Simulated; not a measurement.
## Charge state +1 of Bi_C in Be2C (Fm-3m)

Aim: the structure, spin and electronic states of Bi_C in Be2C (Fm-3m) with charge +1. The model is a cell of 36 host atoms with 1 C taken out and 1 Bi put in.

Program: an electronic-structure code. Level of theory: plane-wave PAW DFT, LDA; relaxation and single points of a defect supercell at fixed charge in a uniform background. Results are calculated unless marked as measured.

This is a report of a sequence of runs, with most program output left out.

### 1. The structure

The cell holds 36 atoms: 24 Be, 11 C and 1 Bi. Cell: a = 6.035 Å, b = 6.035 Å, c = 9.053 Å, α = 60.0°, β = 60.0°, γ = 60.0°. It derives from Be2C (space group Fm-3m). Nearest the centre at fractional (0.500, 0.500, 0.667): Bi36 at 0.00 Å, Be26 at 1.85 Å, Be4 at 1.85 Å, Be7 at 1.85 Å, Be17 at 1.85 Å, Be22 at 1.85 Å, Be35 at 1.85 Å, Be13 at 1.85 Å. The cell carries charge +1.

As a file:

```xyz
36
Lattice="0.0000 4.2677 4.2677 4.2677 0.0000 4.2677 6.4016 6.4016 0.0000" Properties=species:S:1:pos:R:3 pbc="T T T"
Be    3.2008    3.2008    3.2008
Be    1.0669    1.0669    1.0669
C     0.0000    0.0000    0.0000
Be    5.3347    5.3347    3.2008
Be    3.2008    3.2008    1.0669
C     2.1339    2.1339    0.0000
Be    7.4685    7.4685    3.2008
Be    5.3347    5.3347    1.0669
C     4.2677    4.2677    0.0000
Be    5.3347    3.2008    5.3347
Be    3.2008    1.0669    3.2008
C     2.1339    0.0000    2.1339
Be    7.4685    5.3347    5.3347
Be    5.3347    3.2008    3.2008
C     4.2677    2.1339    2.1339
Be    9.6024    7.4685    5.3347
Be    7.4685    5.3347    3.2008
C     6.4016    4.2677    2.1339
Be    3.2008    5.3347    5.3347
Be    1.0669    3.2008    3.2008
C     0.0000    2.1339    2.1339
Be    5.3347    7.4685    5.3347
Be    3.2008    5.3347    3.2008
C     2.1339    4.2677    2.1339
Be    7.4685    9.6024    5.3347
Be    5.3347    7.4685    3.2008
C     4.2677    6.4016    2.1339
Be    5.3347    5.3347    7.4685
Be    3.2008    3.2008    5.3347
C     2.1339    2.1339    4.2677
Be    7.4685    7.4685    7.4685
Be    5.3347    5.3347    5.3347
C     4.2677    4.2677    4.2677
Be    9.6024    9.6024    7.4685
Be    7.4685    7.4685    5.3347
Bi    6.4016    6.4016    4.2677
```

The host's dielectric constants go in as inputs: 6.91 for the electrons alone, 13.69 with the ions, computed on the host (DFPT, PBEsol, on the LDA cell), and a cell off the functional's own equilibrium shifts the ionic part.

The cell's shortest repeat is 6.0 Å.

### 2. Relaxing the atoms, LDA

Each atom starts 0.03 Å or so off its site in a random direction: a symmetric start keeps its symmetry, and would miss off-centre moves and Jahn–Teller distortions. Forces are taken on a 2×2×2 shifted mesh. The cell holds 1 electron fewer than the neutral one, with a uniform background that keeps it neutral on the whole.

Contents of qp1.relax/input.yaml:

```yaml
crystal:
  lattice:
    - [0.0, 2.13386034, 2.13386034]
    - [2.13386034, 0.0, 2.13386034]
    - [2.13386034, 2.13386034, 0.0]
  atoms:
    - { symbol: Be, position: [0.75, 0.75, 0.75] }
    - { symbol: Be, position: [0.25, 0.25, 0.25] }
    - { symbol: C, position: [0.0, 0.0, 0.0] }
  supercell: [2, 2, 3]
  defects: [{ substitution: { at: 35, symbol: Bi } }]
total_charge: 1
basis:
  ecutwfc: 420
  xc_grid: 2
hamiltonian:
  xc: lda
  pseudopotentials: { kind: paw, paw: { folder: soft_1 }, xc_functional: pbe }
kpoints:
  mp_grid: { grid: [2, 2, 2], shift: [0.5, 0.5, 0.5] }
scf:
  occupations: { method: fixed }
  max_iter: 80
output:
  forces: true
  charged_corrections: { epsilon: 6.91, static_epsilon: 13.69 }
relax:
  f_tol: 0.02
  max_steps: 80
  random_displacement: { amplitude: 0.03, seed: 7129 }
checkpoint:
  write: "../qp1.relax.run"
  compress: false
  write_wavefunctions: true
  write_every: 100000
```

Run with:

```console
> dft run input.yaml --threads 4 --pin off --max-ram 15073MiB --backend cpu --events-out ev --progress --plain --runs-dir out
```

Elapsed: 13 s, on 4 threads of Arm Neoverse V2, shared host; peak memory 0.75 GiB.

Step by step:

| step | energy less that of the first step (eV) | largest force component (eV/Å) |
| --- | --- | --- |
| 1 | 0.0000 | 8.0548 |
| 2 | -10.3924 | 2.5773 |
| 3 | -12.0527 | 0.7821 |
| 4 | -12.3632 | 0.1472 |
| 5 | -12.3744 | 0.0498 |
| 6 | -12.3750 | 0.0054 |

The atoms that moved most (Å, from the sites as typed, ahead of the random displacement, the mean shift of all atoms taken out):

| atom | dx | dy | dz | length |
| --- | --- | --- | --- | --- |
| Be32 | -0.181 | -0.181 | 0.185 | 0.316 |
| Be7 | 0.181 | 0.181 | -0.185 | 0.316 |
| Be4 | -0.179 | -0.179 | -0.188 | 0.315 |
| Be35 | 0.178 | 0.178 | 0.188 | 0.315 |
| Be13 | 0.169 | -0.178 | 0.182 | 0.306 |
| Be17 | 0.178 | -0.169 | -0.182 | 0.306 |
| Be22 | -0.178 | 0.169 | 0.182 | 0.306 |
| Be26 | -0.169 | 0.178 | -0.182 | 0.306 |

Final coordinates:

```xyz
36
Lattice="0.0000 4.2677 4.2677 4.2677 0.0000 4.2677 6.4016 6.4016 0.0000" Properties=species:S:1:pos:R:3 pbc="T T T"
Be    3.1800    3.1778    3.2458
Be    1.0679    1.0656    1.0364
C     0.0147    0.0125   -0.0090
Be    5.1598    5.1577    3.0123
Be    3.1480    3.1457    1.0958
C     2.1269    2.1246    0.0077
Be    7.6536    7.6514    3.0154
Be    5.3853    5.3830    1.0087
C     4.2716    4.2693   -0.0006
Be    5.3215    3.1771    5.3245
Be    3.2298    1.0855    3.2097
C     2.1829    0.0089    2.0813
Be    7.6415    5.1582    5.5165
Be    5.3254    3.1619    3.2491
C     4.2263    2.1281    2.1852
Be    9.6466    7.4831    5.2852
Be    7.6505    5.1672    3.0177
C     6.4054    4.2693    2.1332
Be    3.1793    5.3193    5.3245
Be    1.0877    3.2276    3.2097
C     0.0111    2.1807    2.0813
Be    5.1605    7.6392    5.5165
Be    3.1641    5.3232    3.2491
C     2.1304    4.2241    2.1852
Be    7.4853    9.6444    5.2852
Be    5.1695    7.6482    3.0177
C     4.2715    6.4032    2.1332
Be    5.3413    5.3391    7.4978
Be    3.2291    3.2269    5.2884
C     2.1629    2.1607    4.2818
Be    7.4256    7.4234    7.5255
Be    5.1570    5.1548    5.5190
C     4.2462    4.2440    4.2524
Be    9.6629    9.6606    7.4385
Be    7.6507    7.6485    5.5217
Bi    6.4053    6.4030    4.2671
```

The largest force component ends at 0.0054 eV/Å, within the tolerance of 0.02 eV/Å. The energy fell by 12.38 eV, counted from the randomly displaced start.

Neighbours of Bi36 at the end:

| atom | distance (Å) |
| --- | --- |
| Be17 | 2.154 |
| Be26 | 2.154 |
| Be13 | 2.154 |
| Be22 | 2.154 |
| Be4 | 2.163 |
| Be35 | 2.163 |
| Be32 | 2.164 |
| Be7 | 2.164 |

### 3. Single point

This run also reports how far each state near the gap is spread.

Contents of qp1.point/input.yaml:

```yaml
crystal:
  checkpoint: "../qp1.relax.run"
  host: checkpoint
total_charge: 1
basis:
  ecutwfc: 420
  xc_grid: 2
hamiltonian:
  xc: lda
  pseudopotentials: { kind: paw, paw: { folder: soft_1 }, xc_functional: pbe }
kpoints:
  mp_grid: { grid: [2, 2, 2], shift: [0.5, 0.5, 0.5] }
scf:
  occupations: { method: fixed }
  max_iter: 80
output:
  forces: true
  eigenvalues: true
  charged_corrections:
    epsilon: 6.91
    static_epsilon: 13.69
    defect_position: [0.5, 0.5, 0.666667]
  eigenstates: { localisation: true }
  populations: true
  band_densities: [{ bands: [v1, v1] }, { bands: [c1, c1] }]
  write_density: true
  write_potential: true
  volumetric_format: npy
  elf: true
checkpoint:
  write: "../qp1.point.run"
  compress: false
  write_wavefunctions: false
  write_every: 100000
```

Wall time 4.9 s (4 threads); peak memory 0.68 GiB; 17 s of CPU time.

States next to the filling edge at the first k-point, on the run's own zero (eigenstates.tsv). The participation number counts the atoms that a state is spread over, of 36; bands count from 0.

| spin | band | energy (eV) | occupation | participation | largest share on | share |
| --- | --- | --- | --- | --- | --- | --- |
| both | 47 | 9.295 | 2.00 | 20.6 | C30 | 0.09 |
| both | 48 | 9.387 | 2.00 | 23.0 | C3 | 0.09 |
| both | 49 | 9.911 | 2.00 | 18.9 | C30 | 0.08 |
| both | 50 | 10.791 | 2.00 | 13.6 | Bi36 | 0.16 |
| both | 51 | 11.322 | 2.00 | 21.9 | Bi36 | 0.08 |
| both | 52 | 11.814 | 2.00 | 10.5 | C9 | 0.19 |
| both | 53 | 13.015 | 0.00 | 35.2 | Bi36 | 0.04 |
| both | 54 | 14.433 | 0.00 | 32.1 | C9 | 0.06 |
| both | 55 | 14.887 | 0.00 | 30.8 | Be10 | 0.04 |
| both | 56 | 14.941 | 0.00 | 32.0 | Be4 | 0.05 |
| both | 57 | 15.209 | 0.00 | 29.2 | Be4 | 0.06 |

Under LDA at the first k-point of a 2×2×2 shifted mesh, the highest filled state is spread over 10 of 36 atoms, and the lowest empty one, 1.20 eV above it, is spread over 35 of 36 atoms.

Valence electrons by atom (Löwdin), nearest atoms first, with the excess over far atoms of the same element, which can also hold differences between inequivalent host sites (the log counts sites from 0):

| atom | distance from the centre (Å) | electrons | excess |
| --- | --- | --- | --- |
| Bi36 | 0.00 | 16.935 | - |
| Be22 | 2.15 | 0.517 | -0.022 |
| Be26 | 2.15 | 0.517 | -0.022 |
| Be13 | 2.15 | 0.517 | -0.022 |
| Be17 | 2.16 | 0.517 | -0.022 |
| Be4 | 2.16 | 0.515 | -0.024 |
| Be32 | 2.16 | 0.527 | -0.012 |
| Be35 | 2.17 | 0.515 | -0.024 |

Smooth density of the highest filled band in the ac plane at fractional y = 0.500, through the centre, with atoms of C and Bi within 0.45 Å of it.

Ten steps, logarithmic in the rise over the least value, from '0' (0.00 Å⁻³) to '9' (0.10 Å⁻³), each cell a mean:
```
76410257984210146
55200125776310024
33213443344432111
12345566543222222
44566667776533234
76677765788754446
98778867778876677
99867878997886799
88766887887787689
85555788765787668
65333578876677655
33222245666665532
11122333345543221
42001346642221034
65200137885300246
66411246887521256
66532358875532246
56543357885332124
34443345665322101
12333344454322220
10122245554333443
42112246775434455
64223446886433466
65422467886422356
```
Columns run along a (6.0 Å), rows up along c (9.1 Å). Atoms in or near the plane, at fractional coordinates: C at (0.99, 0.01), C at (0.01, 0.33), C at (0.00, 0.67), C at (0.50, 0.00), C at (0.50, 0.33), Bi at (0.50, 0.67).

Smooth density of the lowest empty band in the ac plane at fractional y = 0.500, through the centre, with atoms of C and Bi within 0.45 Å of it.

Ten steps, logarithmic in the rise over the least value, from '_' (0.13 × 1e-2 Å⁻³) to '@' (2.84 × 1e-2 Å⁻³), each cell a mean:
```
@@@@**--..__==%%@@@@%%++--====**@@
%%%%##++======**%%%%%%++++####++**
**####**++++++==++****++**##%%##++
++++**++++====------====**######++
==++**++====++++++======++++++++==
**++++++++**######****++====++****
%%##++--++############**==::**%%%%
@@@@**..==##############++__++%%@@
@@@@##==::**############**----##@@
####**==::==**##########**++==++**
====++++++====++********++++++++==
==++******++==--::--======++****++
++**##%%##++==++======++++++****++
**++######++**####**++++++++**%%%%
@@##++**++==##@@@@%%++------**%%@@
@@%%**--::::##@@@@@@##::::::--##%%
@@%%##==....++%%@@@@%%====**++**%%
%%%%**==----==**%%%%##++++####**##
****++----======****++==++**##****
++++++====================++****++
++**##**++====++++========--==++++
##**####**==**####**++====--++**##
%%********==**%%@@%%**--::--**##%%
%%##++====::**%%@@@@%%==__::++%%@@
```
Columns run along a (6.0 Å), rows up along c (9.1 Å). Atoms in or near the plane, at fractional coordinates: C at (0.99, 0.01), C at (0.01, 0.33), C at (0.00, 0.67), C at (0.50, 0.00), C at (0.50, 0.33), Bi at (0.50, 0.67).

Electrostatic potential energy in the ac plane at fractional y = 0.500, through the centre, with atoms of C and Bi within 0.45 Å of it. With pseudopotentials it is smooth inside the atoms' cores, unlike the true potential.

Values in eV, 13 rows by 16 columns, each cell a mean:
```
-25 -15   5   7   3   4   5  -8 -25 -21   1   7   4   4   5 -10
  7   7   9  10   8   5   6   9   9   8   7   7   4   0   2   6
  6   2   3   7   7   0  -7  -6   1   6   4   2   6   8   7   7
-20   0   7   8   5 -14 -35 -41 -36 -21  -1   7   8   7  -9 -28
-41 -27   3   9   9   0 -23 -40 -45 -42 -25   0   9   9   1 -26
  2   1   6   7   4   4   4  -5 -17 -22 -15   0   6   5   3   5
  7   5   3   5   6   5   7   9   9   7   5   7   9   8   5   5
 -2   5   2   0   5   7  -2  -9  -1   7   4   2   7   9   2  -7
-44 -25   3   8   8   7  -9 -39 -43 -20   4   6   6   7  -3 -36
-14 -16   1   7   2  -1   3  -1 -13 -11   3   7   2  -1   4   1
  8   5   5   7   6   0  -1   5   7   4   3   6   6   1   1   7
  5   5  -2  -2   6   8   3   0   4   3  -4  -3   6   7   1  -2
-36  -9   6   5   6   7 -10 -38 -36 -13   5   6   7   6 -16 -42
```
Columns run along a (6.0 Å; values clipped at the 3rd and 97th percentile), rows up along c (9.1 Å). Atoms in or near the plane, at fractional coordinates: C at (0.99, 0.01), C at (0.01, 0.33), C at (0.00, 0.67), C at (0.50, 0.00), C at (0.50, 0.33), Bi at (0.50, 0.67).

### 4. Single point

Contents of qp1.s4/input.yaml:

```yaml
crystal:
  checkpoint: "../qp1.relax.run"
  host: checkpoint
total_charge: 1
basis:
  ecutwfc: 420
  xc_grid: 2
hamiltonian:
  xc: lda
  pseudopotentials: { kind: paw, paw: { folder: soft_1 }, xc_functional: pbe }
kpoints:
  mp_grid: { grid: [2, 2, 2], shift: [0.5, 0.5, 0.5] }
scf:
  occupations: { method: fixed }
  max_iter: 80
  eigensolver: { kind: davidson }
output:
  forces: true
  eigenvalues: true
  charged_corrections:
    epsilon: 6.91
    static_epsilon: 13.69
    defect_position: [0.5, 0.5, 0.666667]
checkpoint:
  write: "../qp1.s4.run"
  compress: false
  write_wavefunctions: false
  write_every: 100000
```

Elapsed: 4.3 s, on 4 threads; peak memory 0.71 GiB.

### 5. Single point on the relaxed structure

qp1.s5/input.yaml, as its differences from qp1.s4/input.yaml of step 4:

```diff
@@ -15,3 +15,3 @@
   max_iter: 80
-  eigensolver: { kind: davidson }
+  mixing: { algorithm: broyden }
 output:
@@ -24,3 +24,3 @@
 checkpoint:
-  write: "../qp1.s4.run"
+  write: "../qp1.s5.run"
   compress: false
```

Run time: 3.5 s. Hardware: 4 threads; peak memory 0.66 GiB.

### 6. A series in threads

qp1.s0/input.yaml, as its differences from qp1.s5/input.yaml of step 5:

```diff
@@ -15,3 +15,2 @@
   max_iter: 80
-  mixing: { algorithm: broyden }
 output:
@@ -24,3 +23,3 @@
 checkpoint:
-  write: "../qp1.s5.run"
+  write: "../qp1.s0.run"
   compress: false
```

Single points on the same structure, on Arm Neoverse V2, shared host:

| setting | threads | energy less the last (eV) | largest force (eV/Å) | SCF cycles | time | peak memory (GiB) |
| --- | --- | --- | --- | --- | --- | --- |
| 1 | 1 | 0.0000 | 0.005 | 8 | 11 s | 0.45 |
| 2 | 2 | 0.0000 | 0.005 | 8 | 6 s | 0.52 |
| 4 | 4 | 0.0000 | 0.005 | 8 | 3.3 s | 0.67 |
| 8 | 4 | 0.0000 | 0.005 | 8 | 3.2 s | 0.66 |

### 7. Outcome

| Quantity | Value |
| --- | --- |
| charge | +1 |
| total moment | none, the run has no spin polarisation |
| energy gained in the first finished relaxation of this state as set up | 12.38 eV, from the randomly displaced start |
| largest displacement from the ideal sites | 0.32 Å |
| neighbours of Bi36 | Be 2.15, Be 2.15, Be 2.15, Be 2.15, Be 2.16, Be 2.16, Be 2.16, Be 2.16 Å |
| move of Bi36 off its site | 0.00 Å |
| highest filled state at the first k-point | spread over 10 of 36 atoms |
| lowest empty state at the first k-point | 1.20 eV above it, spread over 35 of 36 atoms |

What this shows: At charge +1 the cell relaxes by 12.38 eV from its start (a figure that depends in part on that start) in its first finished relaxation; after the last one (LDA) atoms stand up to 0.32 Å from the ideal sites; at the first k-point the highest filled state is spread over 10 of 36 atoms and the lowest empty one lies 1.20 eV above it. The energy fell by 12.375 eV from the randomly displaced start; against the sites as typed, Be32 ends farthest off, by 0.32 Å, once the mean shift is taken out. Keep in mind: the images are only 6.0 Å apart; LDA makes the gap too small and tends to spread out bound carriers; spin–orbit coupling, which can matter with heavy atoms, is left out.

[Logs are printed without paths, hosts, clocks, repeated set-up lines and the standing remarks that a program may print on its own settings, such as how far it seeks lower states.]

[Hosts, paths, dates, database ids (printed as entryN), source tags and the programs' standing remarks are cut or masked in the printed files.]

[A defect's name tells the site on which it was built; relaxed atoms can leave that site.]

[For some hosts the program warned that the k-mesh of the response run may be too coarse for force constants and the static dielectric constant; such warnings are not shown here.]
